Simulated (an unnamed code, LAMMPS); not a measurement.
# Site preference of Ti in place of Al in glassy 60P2O5-35Al2O3-5NiO (mol %) (121 atoms): runs compared

At which site of glassy 60P2O5-35Al2O3-5NiO (mol %) (121 atoms) does Ti in place of Al cost least, and what about the site decides it?

Computed with the unnamed code: Kohn-Sham DFT, LDA, PAW (set soft_2), plane waves.

In doubt: warnings of the run leave room for a lower electronic state (in some of the runs), so energies may not be the lowest and differences between runs may mislead.

## (1) The cell as built

The cell holds 121 atoms: 24 P, 14 Al, 1 Ni and 82 O. Its edges and angles: a = 11.687 Å, b = 11.687 Å, c = 11.687 Å, α = 90.0°, β = 90.0°, γ = 90.0°. 121 atoms (24 P, 14 Al, 1 Ni, 82 O) placed at random at 2.57 g/cm³, melted at 4000 K for 10 ps at fixed volume with the Morse and Coulomb pair potential with partial charges (Pedone, Malavasi, Menziani, Cormack and Segre, J. Phys. Chem. B 110, 11780 (2006)). Quenched from 4000 K to 300 K at 10 K/ps and fixed volume, held 10 ps at zero pressure.

Limits known from the start: The quench rate of 10 K/ps is orders of magnitude faster than experiment, which tends to freeze in extra defects. The network of bonds at the start is that of the classical potential that made the cell, and needn't be the one that DFT or experiment would give. Without a Hubbard term or exact exchange, open shells on Ni are likely too delocalised. Sampling is at Γ alone, for a cell whose shortest periodic width is 12 Å.

## (2) The reference run

The reference is a single point at the end of the relaxation.

Every defect cell starts from the geometry of this run and is relaxed in the fixed cell.

Its input, with most atom lines left out:

```yaml
crystal:
  lattice:
    - [11.68705, 0.0, 0.0]
    - [0.0, 11.68705, 0.0]
    - [0.0, 0.0, 11.68705]
  atoms:
    - { symbol: P, position: [0.54445, 0.89258, 0.74387] }
    - { symbol: P, position: [0.26485, 0.3697, 0.20131] }
    - { symbol: P, position: [0.16679, 0.71933, 0.63941] }
    - { symbol: P, position: [0.13537, 0.82961, 0.87599] }
    - { symbol: P, position: [0.69526, 0.4567, 0.25415] }
    - { symbol: P, position: [0.16267, 0.0405, 0.25908] }
    - { symbol: P, position: [0.4228, 0.73215, 0.05379] }
    [... atom lines 8 to 121 left out ...]
magnetization:
  spin_polarized: true
kpoints:
  mp_grid: { grid: [1, 1, 1] }
hamiltonian:
  xc: lda
scf:
  occupations: { method: fermi_dirac, width: 0.05 }
  lower_state_search: "off"
output:
  forces: true
  stress: true
  populations: intrinsic
  dos:
    method: { smearing: { sigma: 0.15 } }
    de: 0.1
    projected: { site_lists: { Al: [Al], Ni: [Ni], O: [O], P: [P] } }
  eigenvalues: true
  write_density: true
  write_potential: true
  volumetric_format: npy
  elf: true
```

* free energy per atom: -628.0414 eV/atom
* r.m.s. force component: 0.009 eV/Å
* pressure: -3.135 GPa
* total moment: -1.988 μB

Filled and empty levels are parted by 0.498 eV (at Γ alone); a local or semilocal functional tends to put such gaps too low. In a disordered cell it changes from sample to sample, and tail or defect levels can set it.

## (3) The runs

Each row is one run, on 4 threads of Arm Neoverse V2, shared host. The free energy is the program's total, comparable only between runs with the same functional, potentials and atoms.

| run | atoms | outcome | ionic steps, all passes | free energy (eV) | time | host memory (GiB) |
| --- | --- | --- | --- | --- | --- | --- |
| Single point at the start | 121 | converged | - | -75982.660 | 1.7 min | 3.6 |
| Relaxation | 121 | converged | 20 | -75993.006 | 10 min | 3.6 |
| Single point at the relaxed geometry | 121 | converged | - | -75993.006 | 73 s | 3.7 |
| Ti on a site of Al, site Al27 | 121 | converged | 11 | -77929.525 | 13 min | 3.8 |
| Ti on a site of Al, site Al32 | 121 | converged | 11 | -77930.075 | 10 min | 3.8 |
| Ti on a site of Al, site Al33 | 121 | converged | 19 | -77929.915 | 16 min | 3.8 |
| Ti on a site of Al, site Al28 | 121 | converged | 44 | -77929.742 | 40 min | 3.9 |
| Ti on a site of Al, site Al35 | 121 | cut at the time limit | 8 | -77929.948 | 17 min | 4.5 |

Notices of the run: earlier solves read negative; negative dielectric reading.

The surroundings of site Al32, the cheapest one, after relaxation, nearest first, numbered as they follow in the input and with coordinates relative to it.

| atom | x | y | z | distance (Å) | bonds | moment (μB) |
| --- | --- | --- | --- | --- | --- | --- |
| Ti32 | -0.01 | -0.15 | 0.01 | 0.15 | 5 | 0.28 |
| O84 | 1.09 | 1.34 | 0.49 | 1.80 | 2 | 0.00 |
| O57 | -0.95 | 0.83 | -1.29 | 1.80 | 2 | 0.00 |
| O118 | -0.94 | -0.16 | 1.63 | 1.89 | 2 | -0.01 |
| O91 | 1.52 | -0.72 | -1.00 | 1.96 | 2 | 0.00 |
| O79 | -0.78 | -1.95 | -0.56 | 2.17 | 2 | -0.03 |
| P22 | -0.75 | 1.64 | -2.55 | 3.13 | 4 | 0.00 |
| P13 | 2.70 | -1.66 | -0.89 | 3.29 | 4 | 0.00 |
| P11 | 2.00 | 2.39 | 1.12 | 3.31 | 4 | 0.00 |
| O67 | 0.69 | -2.74 | 1.79 | 3.35 | 2 | -0.02 |
| P15 | -1.97 | -0.69 | 2.64 | 3.37 | 4 | 0.00 |
| O73 | 0.43 | 2.59 | -2.27 | 3.47 | 2 | 0.00 |
| P10 | -1.17 | -2.82 | -1.78 | 3.53 | 4 | 0.00 |
| O117 | 3.39 | -1.26 | 0.48 | 3.65 | 2 | 0.00 |
| Ni39 | 0.57 | -3.62 | 0.07 | 3.67 | 3 | -1.16 |

The column of bonds counts only the pairs O-P within 2.08 Å, O-Al within 2.38 Å, O-Ni within 2.22 Å, O-Ti within 2.64 Å; other neighbours, such as metal atoms beside each other in a compound, aren't counted, and periodic images can show an atom twice.

## (4) The sites compared

All these cells hold the same atoms, so their energies can be compared with no chemical potential.

| site | neighbours | mean distance (Å) | atoms within 6 Å | energy over the best site (eV) | before relaxation (eV) | gain on relaxing (eV) | moment (μB) |
| --- | --- | --- | --- | --- | --- | --- | --- |
| Al32 | O5 | 1.87 | 64 | 0.00 | 0.00 | 0.83 | -1.0 |
| Al35 * | O5 | 1.83 | 72 | 0.13 | 0.23 | 0.92 | - |
| Al33 | O4 | 1.77 | 71 | 0.16 | 0.26 | 0.92 | -1.0 |
| Al28 | O4 | 1.75 | 69 | 0.33 | 0.67 | 1.16 | -1.0 |
| Al27 | O4 | 1.74 | 71 | 0.55 | 0.83 | 1.11 | -1.4 |

* The relaxation didn't finish, so this cell's energy would fall further, and differences against it can move either way. Neighbours are those of the relaxed host within 2.49 Å (O-Al); other pairs aren't counted.

## (5) Findings

The cheapest site is Al32 (5 neighbours, O5); the dearest, Al27 (4 neighbours, O4), costs 0.55 eV more. By coordination the energies over the best site are 0.16 to 0.55 eV with 4 neighbours and 0.00 to 0.13 eV with 5 neighbours. Al35 hadn't finished relaxing and could end below the best site. Relaxation gains 0.83 to 1.2 eV and leaves the best site the same.

Caveats: Defects are neutral and interact with their images. In a disordered cell the relaxation can also rearrange atoms far from the site. In the spin-polarised runs the search for a state of lower energy was switched off. Only 5 of the 14 Al sites were tried; unless symmetry makes the others alike to these, a cheaper one may exist. The run was spin polarised, started with a moment on one atom, ending at -2.0 μB in the cell; that starting order needn't be the real material's, and it bears on forces, charges and levels. With open d shells in the cell, the gap can be one between d levels of these ions, not the gap of the host. The pressure of -3.1 GPa says that the cell would shrink at this level of theory.

The DFT runs together took 1.8 h of wall time.

[Logs are printed without paths, hosts, clocks, repeated set-up lines and the standing remarks that a program may print on its own settings, such as how far it seeks lower states.]

[Hosts, paths, dates, database ids (printed as entryN), source tags and the programs' standing remarks are cut or masked in the printed files.]
